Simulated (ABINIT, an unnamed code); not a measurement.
# Do two plane-wave codes agree on CaO (Fm-3m)?, part 2 of 2

Aim: repeat a many-body step on CaO (Fm-3m) in a second program.

ABINIT 10.8.3.22 (patched build) and the unnamed code; PBE and many-body steps on it, plane waves. Known limits of the many-body steps: not at the basis limit; coarse k mesh.

So far. Step 3 (Screening, 4×4×4 mesh, 41 bands, screening to 141.5 eV): Local fields lower ε∞ by 9 %. On a Γ-centred mesh this coarse the value itself is usually too large, while a short band sum pulls it down. Step 4 (ABINIT, norm-conserving, Godby-Needs plasmon pole): The gap on the mesh goes from 3.66 eV to 5.72 eV, a correction of +2.06 eV.

### Step 6. ABINIT, norm-conserving, contour deformation

This step: G0W0 on PBE, plane waves, norm-conserving pseudopotentials.

run.abi

```
acell 3*1.0 Angstrom
rprim 
  -0.000000000000 2.403555696000 2.403555696000
  2.403555696000 -0.000000000000 2.403555696000
  2.403555696000 2.403555696000 -0.000000000000
ntypat 2
znucl 20 8
natom 2
typat 1 2
xred 
  0.000000000000 0.000000000000 0.000000000000
  0.500000000000 0.500000000000 0.500000000000
pp_dirpath "pseudos"
pseudos "Ca.upf, O.upf"
ecut 36
ngkpt 4 4 4
nshiftk 1
shiftk 0 0 0
kptopt 1
chksymbreak 0
istwfk *1
occopt 1
irdwfk 1
optdriver 4
nband 41
gwcalctyp 2
ecutsigx 36
symsigma 1
nkptgw 2
kptgw 
  0.0000000000 0.0000000000 0.0000000000
  0.5000000000 0.5000000000 0.0000000000
bdgw 
  6 12
  7 10
ecuteps 5.2
irdscr 1
indata_prefix "in"
outdata_prefix "out"
tmpdata_prefix "tmp"
```

Launch:

```bash
$ abinit run.abi > log
```

Numbers of over 12 decimals in the logs are rounded to 6 here.

What it wrote:

```text
.Version 10.8.3.22 of ABINIT. v10.8.2 released Aug 2026.

 Symmetries : space group Fm -3 m (#225); Bravais cF (face-center cubic)
[... echo of the input left out ...]
== DATASET  1 ==================================================================
-   mpi_nproc: 1, omp_nthreads: -1 (-1 if OMP is not activated)

--- !DatasetInfo
iteration_state: {dtset: 1, }
dimensions: {natom: 2, nkpt: 8, mband: 41, nsppol: 1, nspinor: 1, nspden: 1, mpw: 1964, }
cutoff_energies: {ecut:  36.0, pawecutdg:  -1.0, }
electrons: {nelect:   1.60000000E+01, charge:   0.00000000E+00, occopt:   1.00000000E+00, tsmear:   1.00000000E-02, }

 SIGMA: Calculation of the GW corrections

 Based on a program developped by R.W. Godby, V. Olevano, G. Onida, and L. Reining.
 Incorporated in ABINIT by V. Olevano, G.-M. Rignanese, and M. Torrent.
.Using double precision arithmetic ; gwpc =  8

[... cell and pseudopotentials left out ...]
--------------------------------------------------------------------------------

 ==== K-mesh for the wavefunctions ====
 Number of points in the irreducible wedge :     8
[... list of points left out ...]
 Together with 48 symmetry operations and time-reversal symmetry
 yields    64 points in the full Brillouin Zone.

 ==== Q-mesh for screening function ====
 Number of points in the irreducible wedge :     8
[... list of points left out ...]
 Together with 48 symmetry operations and time-reversal symmetry
 yields    64 points in the full Brillouin Zone.

 vcoul_init : cutoff-mode = AUXILIARY_FUNCTION
 q-points for optical limit:   1
     1)      0.000010    0.000020    0.000030
 setmesh: FFT mesh size selected  =    36x   36x   36
          total number of points  =        46656

 Number of electrons calculated from density =   16.0000; Expected =   16.0000
[...]
number of omega for Sigma on real axis              0
 max omega for Sigma on real axis  [eV]           0.00
 zcut for avoiding poles [eV]                     0.10

 EPSILON^-1 parameters (SCR file):
 dimension of the eps^-1 matrix on file            113
 dimension of the eps^-1 matrix used               113
 number of plane-waves for wavefunctions          1917
 number of bands                                    41
 number of q-points in IBZ                           8
 number of frequencies                              24
 number of real frequencies                         16
 number of imag frequencies                          8

 matrix elements of self-energy operator (all in [eV])

 Perturbative Calculation

--- !SelfEnergy_ee
iteration_state: {dtset: 1, }
kpoint     : [   0.000,    0.000,    0.000, ]
spin       : 1
KS_gap     :    4.745
QP_gap     :    6.009
Delta_QP_KS:    1.265
data: !SigmaeeData |
     Band     E0 <VxcDFT>   SigX SigC(E0)      Z dSigC/dE  Sig(E)    E-E0       E
        6   5.095 -19.399 -24.614   4.578   0.752  -0.330 -19.878  -0.480   4.615
        6   0.000   0.000   0.000   0.000   0.000   0.000   0.000   0.000   0.000
        7   5.095 -19.399 -24.614   4.578   0.752  -0.330 -19.878  -0.480   4.615
[...]
--- !SelfEnergy_ee
iteration_state: {dtset: 1, }
kpoint     : [   0.500,    0.500,    0.000, ]
spin       : 1
KS_gap     :    4.035
QP_gap     :    6.184
Delta_QP_KS:    2.149
data: !SigmaeeData |
     Band     E0 <VxcDFT>   SigX SigC(E0)      Z dSigC/dE  Sig(E)    E-E0       E
[...]
10  13.145 -16.134  -8.827  -4.122   0.800  -0.250 -13.587   2.547  15.693
       10   0.000   0.000   0.000  -0.001   0.000   0.000  -0.001  -0.001  -0.001

== END DATASET(S) ==============================================================
================================================================================

 -outvars: echo values of variables after computation  --------
           etotal      0.0000000000E+00
            nband          41
             nkpt           8
          spgroup         225
 [... the other variables as echoed above ...]

 Calculation completed.
```

This step gave:

| Item | Value |
| --- | --- |
| G0W0 gap on the points computed | 5.700 eV |
| starting gap on the mesh | 3.662 eV |
| k of the valence top | 0, 0, 0 |
| k of the conduction bottom | 0.5, 0.5, 0 |
| Z at the valence top | 0.752 |
| Z at the conduction bottom | 0.828 |
| least direct G0W0 gap on the computed points | 6.01 eV |

Against G0W0 in ABINIT (4×4×4 mesh, 41 bands, screening to 141.5 eV, Godby-Needs plasmon pole), the gap moves by −0.018 eV.

### Step 7. The unnamed code, norm-conserving, Godby-Needs plasmon pole

This step: unnamed code; G0W0 on PBE, plane waves, norm-conserving pseudopotentials.

Now the one-shot GW correction: screening in the RPA, then the self-energy of the levels asked for.

input.yaml

```yaml
crystal:
  lattice:
    - [0.0, 2.403555696, 2.403555696]
    - [2.403555696, 0.0, 2.403555696]
    - [2.403555696, 2.403555696, 0.0]
  atoms:
    - { symbol: Ca, position: [0.0, 0.0, 0.0] }
    - { symbol: O, position: [0.5, 0.5, 0.5] }
kpoints:
  mp_grid: { grid: [4, 4, 4] }
hamiltonian:
  xc: pbe
  pseudopotentials: { kind: nc, accuracy: standard }
scf:
  occupations: { method: fixed }
gw:
  n_empty_bands: 33
  ecut_chi: 141.5
  qp_bands: [v2, c2]
  qp_kpoints: [[0.0, 0.0, 0.0], [0.5, 0.5, 0.0]]
  screening: { model: godby_needs }
  pair_densities: pseudo
  plasmon_pole_fit_frequency: 28.1852
basis:
  ecutwfc: 979.61
```

Launch:

```bash
$ dft run input.yaml --threads 1 --pin off --max-ram 1382MiB --backend cpu --events-out ev --progress --plain --runs-dir out
```

What it wrote:

```text
Warning: basis.ecutwfc = 979.61 eV is below the records' recommended 1142.878222 eV, and the density's cutoff is lower with it unless basis.ecutrho_ratio is high enough to keep the records' density cutoff: compare with a run at a higher cutoff
Engine: dft, aarch64-unknown-linux-gnu
Pseudopotentials: kind: nc
Pseudopotential: Ca, nc, valence charge 10, recommended cutoff 925.187132 eV (normal), Ca.nc.paw (PseudoDojo's, or run here from an input of PseudoDojo's; its table is named by hamiltonian.pseudopotentials.accuracy)
Pseudopotential: O, nc, valence charge 6, recommended cutoff 1142.878222 eV (normal), O.nc.paw (PseudoDojo's, or run here from an input of PseudoDojo's; its table is named by hamiltonian.pseudopotentials.accuracy)
Functional definition: PBE
  parameter kappa = 0.804
  parameter beta = 0.066725
  exchange = pbe_x(kappa = kappa, mu = beta*pi^2/3)
  correlation = pbe_c(beta = beta)
Crystal: 2 atoms, lattice volume = 27.771 Å³
Basis set: ecut = 979.61 eV, 1917 PW (Γ)
Bands: 12, of which v1, the nominal top of the filled ones, is band 8 counted from 1 (7 counted from 0)
Symmetry: 48 space group operations
Space group: Fm-3m (ITA 225), of the structure as read, at distance tolerance 3.0e-5 Å
k-points: 8 of 64
Non-local potential: Ca, projectors of the file, l = 0: 2, l = 1: 2, l = 2: 2
Non-local potential: O, projectors of the file, l = 0: 2, l = 1: 2, l = 2: 1
Initial density: superposition of atomic densities (chi_scale 0.1, normalization cell, long waves kept (reshape's long-wave potential 0.00 eV rms))
Initial wavefunctions: pseudopotential atomic-orbital guess
Functional: x = pbe(κ = 0.804, μ = 0.219515), c = pbe(β = 0.066725)
SCF iter   1: F=—  HF=-1507.813795 eV  |F-HF|=—  |Δ(HF+E_count)|=         —  Δρ=1.01e-1  dr2=2.53e0  ethr=3.10e-3  ⟨swp⟩=5.4  Hψ=618  notcnv=0  defer=5
preconditioner: auto → none  [insulator: Δε(μ)=2.051 eV  Ē_g=17.602 eV  n_scr=8 (ndim 8)  ℏωp=26.4 eV  f_vac=0.000  ε∞_Penn≈3.2]
SCF iter   2: F=—  HF=-1507.494619 eV  |F-HF|=—  |Δ(HF+E_count)|=   3.19e-1  Δρ=7.63e-2  dr2=1.58e0  ethr=3.10e-3  ⟨swp⟩=3.1  Hψ=281  notcnv=0  defer=7
SCF iter   3: F=—  HF=-1507.137978 eV  |F-HF|=—  |Δ(HF+E_count)|=   3.57e-1  Δρ=1.70e-2  dr2=6.11e-2  ethr=3.10e-3  ⟨swp⟩=3.1  Hψ=175  notcnv=0  defer=11
SCF iter   4: F=—  HF=-1507.148545 eV  |F-HF|=—  |Δ(HF+E_count)|=   1.06e-2  Δρ=5.15e-3  dr2=4.12e-3  ethr=3.82e-4  ⟨swp⟩=3.6  Hψ=215  notcnv=0  defer=13
SCF iter   5: F=—  HF=-1507.151235 eV  |F-HF|=—  |Δ(HF+E_count)|=   2.69e-3  Δρ=5.54e-4  dr2=8.41e-5  ethr=2.57e-5  ⟨swp⟩=2.4  Hψ=143  notcnv=0  defer=13
SCF iter   6: F=—  HF=-1507.151266 eV  |F-HF|=—  |Δ(HF+E_count)|=   3.16e-5  Δρ=1.52e-4  dr2=3.45e-6  ethr=5.26e-7  ⟨swp⟩=2.4  Hψ=153  notcnv=0  defer=12
SCF iter   7: F=—  HF=-1507.151268 eV  |F-HF|=—  |Δ(HF+E_count)|=   2.20e-6  Δρ=2.07e-5  dr2=1.24e-7  ethr=2.16e-8  ⟨swp⟩=3.0  Hψ=161  notcnv=0  defer=16
SCF iter   8: F=-1507.151268 eV  HF=-1507.151268 eV  |F-HF|=6.82e-9  |Δ(HF+E_count)|=   3.21e-8  Δρ=5.03e-6  dr2=8.33e-9  ethr=6.25e-10  ⟨swp⟩=5.9  Hψ=488  notcnv=0
SCF 1 converged in 8 iterations: F = -1507.151268 eV  dr2 = 8.33e-9
NSCF: frozen V_eff on 8 k-points
G₀W₀ screening: q 1/8
[... further progress lines ...]
NSCF: frozen V_eff on 1 k-points
SCF converged after 8 iterations
Free energy (F): -1507.151268 eV
Harris-Foulkes:  -1507.151268 eV  (|F-HF|=6.82e-9)
Internal energy: -1507.151268 eV  (E = F + TS)
E sigma→0 (E₀):  -1507.151268 eV
Fermi energy:    7.792733 eV
--- Per-component energies (eV) ---
  E_band       = -99.401841
  E_kinetic    = 665.616250
  E_local      = -1028.777906  (includes V_loc(G=0)·N_el)
  E_nonlocal   = 20.428838
  E_hartree    = 281.607241
  E_xc         = -316.263553
  E_vxc        = -319.883319  (∫ρ·V_xc dr)
  E_ewald      = -1129.762138
  E_smearing   = -0.000000  (= −TS)
  E_closure    = -0.000000  (closes the sum)
  Σ components = -1507.151268   (vs F -1507.151268, Δ=0.00e0)
--- Band table (eV; the first three rows and the last of 8) ---
  k-point 0: bands = [... 4 lower, -7.6781, 7.7927, 7.7927, 7.7927, 12.5330, 14.0218, 14.0218, 14.0218]
  k-point 1: bands = [... 4 lower, -7.0219, 6.2719, 7.1398, 7.1398, 14.0500, 14.6634, 14.9709, 14.9709]
  k-point 2: bands = [... 4 lower, -6.5039, 5.1750, 6.6051, 6.6051, 14.8376, 16.1344, 16.1344, 16.3048]
  k-point 7: bands = [... 4 lower, -7.0631, 6.5195, 6.7387, 6.7387, 14.1073, 14.1073, 16.1723, 17.3112]
--- G₀W₀: ω_p = 28.1852 eV, 64 q-points, 33 empty bands' worth ---
  eigenvalues of the whole cell's RPA ε∞ on this k-mesh (on a slab, of 1 + 4πα/V) = 3.6821, 3.6821, 3.6821; static W/v taken at q = 0 is 0.271583
  GN-PPA: 270784/734523 pairs with Re ω̃² < 0 across q-mesh
  bands read: the sum over 41 bands ends inside a degenerate multiplet in 1 slot, whose members it reads at an even weight; the widest, k=0: bands 41 to 43 (counted from 1) at 1/3 each
    ik  band        ε_KS         Σx   Σc(E_QP)       V_xc       Z   E_QP_lin       E_QP  E_QP is
     0     7      7.7927   -24.7468     4.7910   -19.3954  0.7852     7.2302     7.2324  root
     0     8      7.7927   -24.7468     4.7910   -19.3954  0.7852     7.2302     7.2324  root
     0     9     12.5330    -6.3612    -3.8132   -10.9117  0.8452    13.2728    13.2704  root
     0    10     14.0218    -6.9878    -4.6777   -13.9073  0.8515    16.3259    16.2636  root
     6     7      7.4186   -24.4132     4.7992   -18.9264  0.7865     6.7270     6.7309  root
     6     8      7.4186   -24.4132     4.7992   -18.9264  0.7865     6.7270     6.7309  root
     6     9     11.4476    -5.8556    -4.0958   -11.4377  0.8483    12.9439    12.9339  root
     6    10     15.8357    -8.8296    -4.7671   -16.1370  0.8297    18.4060    18.3759  root
```

Wall time 3.9 s (1 thread); peak memory 0.26 GiB.

This step gave:

| Item | Value |
| --- | --- |
| G0W0 gap on the points computed | 5.702 eV |
| starting gap on the mesh | 3.655 eV |
| Z at the valence top | 0.7852 |
| Z at the conduction bottom | 0.8483 |
| k of the valence top | 0, 0, 0 |
| k of the conduction bottom | 0, -0.5, -0.5 |
| gap by the linearised equation | 5.714 eV |

Against G0W0 in ABINIT (4×4×4 mesh, 41 bands, screening to 141.5 eV, Godby-Needs plasmon pole), the gap moves by −0.016 eV.

### Step 8. The unnamed code, PAW, contour deformation

This step: G0W0 on PBE, plane waves, PAW.

input.yaml, the sections that differ from step 7:

```yaml
hamiltonian:
  xc: pbe
gw:
  n_empty_bands: 33
  ecut_chi: 141.5
  qp_bands: [v2, c2]
  qp_kpoints: [[0.0, 0.0, 0.0], [0.5, 0.5, 0.0]]
  screening: { model: contour_deformation }
# crystal, kpoints, scf: as in step 7
# basis: removed
```

What it wrote:

```text
[...]
Crystal: 2 atoms, lattice volume = 27.771 Å³
Basis set: ecut = 420 eV, 537 PW (Γ)
Bands: 12, of which v1, the nominal top of the filled ones, is band 8 counted from 1 (7 counted from 0)
Symmetry: 48 space group operations
[...]
k-points: 8 of 64
[...]
SCF iter   1: F=—  HF=-2387.716741 eV  |F-HF|=—  |Δ(HF+E_count)|=         —  Δρ=1.34e-3  dr2=4.40e-4  ethr=1.77e-3  ⟨swp⟩=4.4  Hψ=553  notcnv=0  defer=4
[...]
SCF iter   7: F=-2387.716580 eV  HF=-2387.716580 eV  |F-HF|=1.47e-8  |Δ(HF+E_count)|=   2.28e-8  Δρ=7.86e-6  dr2=1.74e-8  ethr=6.25e-10  ⟨swp⟩=3.9  Hψ=339  notcnv=0
SCF 1 converged in 7 iterations: F = -2387.716580 eV  dr2 = 1.74e-8
[...]
NSCF: frozen V_eff on 8 k-points
G₀W₀ screening: q 1/8
[... further progress lines ...]
[...]
SCF converged after 7 iterations
Free energy (F): -2387.716580 eV
[...]
Internal energy: -2387.716580 eV  (E = F + TS)
E sigma→0 (E₀):  -2387.716580 eV
Fermi energy:    7.696308 eV
[...]
--- Band table (eV; the first three rows and the last of 8) ---
  k-point 0: bands = [... 4 lower, -7.8190, 7.6963, 7.6963, 7.6963, 12.4193, 13.9254, 13.9254, 13.9254]
  k-point 1: bands = [... 4 lower, -7.1566, 6.1695, 7.0411, 7.0411, 13.9513, 14.5598, 14.8768, 14.8768]
  k-point 2: bands = [... 4 lower, -6.6366, 5.0703, 6.5048, 6.5048, 14.7470, 16.0449, 16.0449, 16.1951]
  k-point 7: bands = [... 4 lower, -7.2004, 6.4189, 6.6403, 6.6403, 14.0111, 14.0111, 16.0765, 17.2264]
--- G₀W₀: contour deformation, 6 samples at zero and on the imaginary axis and 2 off it, 64 q-points, 33 empty bands' worth ---
[...]
`?` marks the rows in doubt; gw_qp.tsv's column doubts and the gw_qp event give each row's grounds
[...]
0     7      7.6963   -25.5460     4.7977   -20.1949  0.7521     7.1386     7.1429  root
     0     8      7.6963   -25.5460     4.7977   -20.1949  0.7521     7.1386     7.1429  root
     0     9     12.4193    -7.4773    -3.8066   -12.1347  0.8274    13.2773    13.2702  root
     0    10     13.9254    -7.5324    -4.8531   -14.5902  0.8097    16.2097    16.1301  root
     6     7      7.3227   -25.2805     4.8266   -19.8031  0.7513     6.6656     6.6719  root
     6     8      7.3227   -25.2805     4.8266   -19.8031  0.7513     6.6656     6.6719  root
     6     9     11.3446    -6.1727    -4.1365   -11.8373  0.8284    12.8996    12.8727  root
     6    10     15.7368    -9.8462    -5.0168   -17.3606  0.7996    18.3451    18.2343  root ?
```

Run time: 2.2 s. Hardware: 1 thread; peak memory 0.25 GiB.

Numbers from this step:

* G0W0 gap on the points computed: 5.730 eV
* starting gap on the mesh: 3.648 eV
* Z at the valence top: 0.7521
* Z at the conduction bottom: 0.8284
* k of the valence top: 0, 0, 0
* k of the conduction bottom: 0, -0.5, -0.5
* gap by the linearised equation: 5.761 eV

Against G0W0 in ABINIT (4×4×4 mesh, 41 bands, screening to 141.5 eV, contour deformation), the gap moves by +0.030 eV.

### Step 9. The unnamed code, norm-conserving, contour deformation

This step: G0W0 on PBE, plane waves, norm-conserving pseudopotentials.

input.yaml, as its differences from that of step 8:

```diff
@@ -12,2 +12,3 @@
   xc: pbe
+  pseudopotentials: { kind: nc, accuracy: standard }
 scf:
@@ -20 +21,4 @@
   screening: { model: contour_deformation }
+  pair_densities: pseudo
+basis:
+  ecutwfc: 979.61
```

What it wrote:

```text
[...]
Crystal: 2 atoms, lattice volume = 27.771 Å³
Basis set: ecut = 979.61 eV, 1917 PW (Γ)
Bands: 12, of which v1, the nominal top of the filled ones, is band 8 counted from 1 (7 counted from 0)
Symmetry: 48 space group operations
[...]
k-points: 8 of 64
[...]
0     9     12.5330    -6.3612    -3.8039   -10.9117  0.8269    13.2851    13.2797  root
     0    10     14.0218    -6.9878    -4.7626   -13.9073  0.8096    16.2542    16.1787  root
     6     7      7.4186   -24.4132     4.8302   -18.9264  0.7519     6.7555     6.7619  root
     6     8      7.4186   -24.4132     4.8302   -18.9264  0.7519     6.7555     6.7619  root
     6     9     11.4476    -5.8556    -4.0871   -11.4377  0.8284    12.9681    12.9426  root
     6    10     15.8357    -8.8296    -4.9022   -16.1370  0.7992    18.3415    18.2408  root ?
[key lines of the parts left out:]
SCF converged after 8 iterations
Free energy (F): -1507.151268 eV
Fermi energy:    7.792733 eV
```

Wall time 3.9 s (1 thread); peak memory 0.24 GiB.

Numbers from this step:

```
G0W0 gap on the points computed : 5.696 eV
starting gap on the mesh        : 3.655 eV
k of the valence top            : 0, 0, 0
k of the conduction bottom      : 0, -0.5, -0.5
gap by the linearised equation  : 5.726 eV
```

Against G0W0 in ABINIT (4×4×4 mesh, 41 bands, screening to 141.5 eV, contour deformation), the gap moves by −0.004 eV.

### Step 10. The runs together

Times are wall times on the hardware named with each run, good to a factor of about two. A run's time includes the screening step that it read.

```csv
run,mesh,bands,screening cutoff (eV),DFT gap (eV),gap on the mesh (eV),direct (eV),ε∞ used,time
"ABINIT, norm-conserving, Godby-Needs plasmon pole",4×4×4,41,141.5,3.662,5.718,6.046,3.68,-
"ABINIT, norm-conserving, contour deformation",4×4×4,41,141.5,3.662,5.700,6.010,3.69,-
"unnamed code, norm-conserving, Godby-Needs plasmon pole",4×4×4,41,141.5,3.655,5.702,-,3.68,3.9 s
"unnamed code, PAW, contour deformation",4×4×4,41,141.5,3.648,5.730,-,3.70,2.2 s
"unnamed code, norm-conserving, contour deformation",4×4×4,41,141.5,3.655,5.696,-,3.68,3.9 s
```

### Step 11. What came out

```yaml
abinit_norm_conserving_godby_needs_plasmon_pole: 5.718 eV
abinit_norm_conserving_contour_deformation: 5.700 eV
dft_norm_conserving_godby_needs_plasmon_pole: 5.702 eV
dft_paw_contour_deformation: 5.730 eV
dft_norm_conserving_contour_deformation: 5.696 eV
known_limits: not at the basis limit; coarse k mesh
```

What this shows: unnamed code, norm-conserving, Godby-Needs plasmon pole lies −0.016 eV from ABINIT, norm-conserving, Godby-Needs plasmon pole; the starts differ by −0.007 eV and the shifts by −0.009 eV. The unnamed code solves the quasiparticle equation for its root while ABINIT linearises it; linearised, the unnamed code gives 5.714 eV, −0.004 eV from ABINIT. The unnamed code, PAW, contour deformation lies +0.030 eV from ABINIT, norm-conserving, contour deformation; the starts differ by −0.014 eV and the shifts by +0.043 eV. The unnamed code solves the quasiparticle equation for its root while ABINIT linearises it; linearised, the unnamed code gives 5.761 eV, +0.061 eV from ABINIT. The unnamed code, norm-conserving, contour deformation lies −0.004 eV from ABINIT, norm-conserving, contour deformation; the starts differ by −0.007 eV and the shifts by +0.003 eV. The unnamed code solves the quasiparticle equation for its root while ABINIT linearises it; linearised, the unnamed code gives 5.726 eV, +0.026 eV from ABINIT. Rows with PAW differ in potentials and in the treatment of core-valence exchange; only pairs with norm-conserving files and the same frequency model test the programs themselves. The unnamed code builds its density on the GW mesh itself and its time holds the whole chain; ABINIT read a density from a denser mesh. Bands and cutoff are finite, so the gap is not at the basis limit. The miss can reach some tenths of an eV and take either sign; the mesh is an error of its own. In the G0W0 runs levels were corrected at 2 k points alone, so a gap called «on the mesh» is the least over those, and an edge elsewhere would be missed. The 4×4×4 mesh is coarse for this cell (its supercell is 14 Å along the shortest edge). The RPA ε∞ on it, from the PBE start, is 3.68; such meshes misread the long-range screening, most where the gap is narrow.

[Paths, hosts, dates, memory and timing lines, banners, echoed tables and standing remarks are left out of the program output.]

[Logs are printed without paths, hosts, clocks, repeated set-up lines and the standing remarks that a program may print on its own settings, such as how far it seeks lower states.]

[Runs of the session that timed out or met a known fault of the program may be left out.]

[Hosts, paths, dates, database ids (printed as entryN), source tags and the programs' standing remarks are cut or masked in the printed files.]

[G0W0 gaps are taken among the corrected bands and points alone; a level outside them can change the order at an edge.]

[Where the unnamed code stands beside ABINIT at settings called matched, ABINIT's density can come from a denser mesh and the files from another edition; pairs whose starting gaps differed by over 0.03 eV were left out, so agreement reads better than it is.]
